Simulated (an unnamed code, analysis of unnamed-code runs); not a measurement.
# Calculated records

## B2O3 (Cmc2_1), nudged elastic band: V_O hop (2.4 Å) (q = +2)

The cell holds 79 atoms: 32 B and 47 O. Its edges and angles: a = 9.090 Å, b = 9.090 Å, c = 8.269 Å, α = 90.0°, β = 90.0°, γ = 61.2°. It derives from B2O3 (space group Cmc2_1). Nearest the centre at fractional (0.726, 0.419, 0.480): O49 at 1.21 Å, B72 at 1.22 Å, O67 at 2.06 Å, O79 at 2.14 Å, O69 at 2.45 Å, B44 at 2.55 Å, B52 at 2.62 Å, B12 at 2.63 Å. The cell carries charge +2.

| Item | Value |
| --- | --- |
| method | plane-wave PAW DFT, PBEsol; relaxation of all atoms of a defect supercell at fixed charge in a uniform background (and 1 further level or step) |
| program | unnamed code |
| settings of one run | cutoff 420 eV, 1×1×1 k-mesh, hop length ideal 2.3702 Å |
| cost | 3 runs, 6.2 min in all on 4 threads of Arm Neoverse V1, shared host (the runs of this entry) |
| notes | The cell carries charge +2 in a uniform background. One k-point samples the zone, so gaps and level spacings can miss the band edges. Limits: one k-point off the zone centre stands for the whole zone; periodic copies of the defect are only 8.3 Å apart. |
| barrier forward | 2.62 eV (in doubt, see below) |
| barrier backward | 1.72 eV |
| end less start | 0.90 eV |
| hop length | 2.35 Å |
| band iterations, as the log counts them | 10 |

The top of the band lies 2.62 eV above the start and 1.72 eV above the end. In at least one step between neighbouring images a covalent bond changes partner or an atom goes far. The images sample such a step coarsely, so the top may lie higher.

**A hop of O in B2O3 (Cmc2_1), charge +2**

The cell holds 119 atoms: 48 B and 71 O. Its edges and angles: a = 9.090 Å, b = 9.090 Å, c = 12.403 Å, α = 90.0°, β = 90.0°, γ = 61.2°. It derives from B2O3 (space group Cmc2_1). Nearest the centre at fractional (0.419, 0.726, 0.486): O46 at 1.21 Å, B100 at 1.23 Å, O109 at 2.06 Å, O107 at 2.15 Å, O97 at 2.44 Å, B42 at 2.54 Å, B44 at 2.62 Å, B14 at 2.63 Å. The cell carries charge +2.

- method: plane-wave PAW DFT, PBEsol; relaxation of all atoms of a defect supercell at fixed charge in a uniform background (and 1 further level or step)
- program: unnamed code
- settings of one run: cutoff 420 eV, 1×1×1 k-mesh, hop length ideal 2.3702 Å
- cost: 3 runs, 22 min in all on 4 threads of Arm Neoverse V1, shared host (the runs of this entry)
- notes: The cell carries charge +2 in a uniform background. One k-point samples the zone, so gaps and level spacings can miss the band edges. Limits: one k-point off the zone centre stands for the whole zone.
- barrier forward: 2.54 eV (in doubt, see below)
- barrier backward: 1.70 eV
- end less start: 0.84 eV
- hop length: 2.34 Å
- band iterations, as the log counts them: 13

The top of the band lies 2.54 eV above the start and 1.70 eV above the end. In at least one step between neighbouring images a covalent bond changes partner or an atom goes far. The images sample such a step coarsely, so the top may lie higher.

[Hosts, paths, dates, database ids (printed as entryN), source tags and the programs' standing remarks are cut or masked in the printed files.]
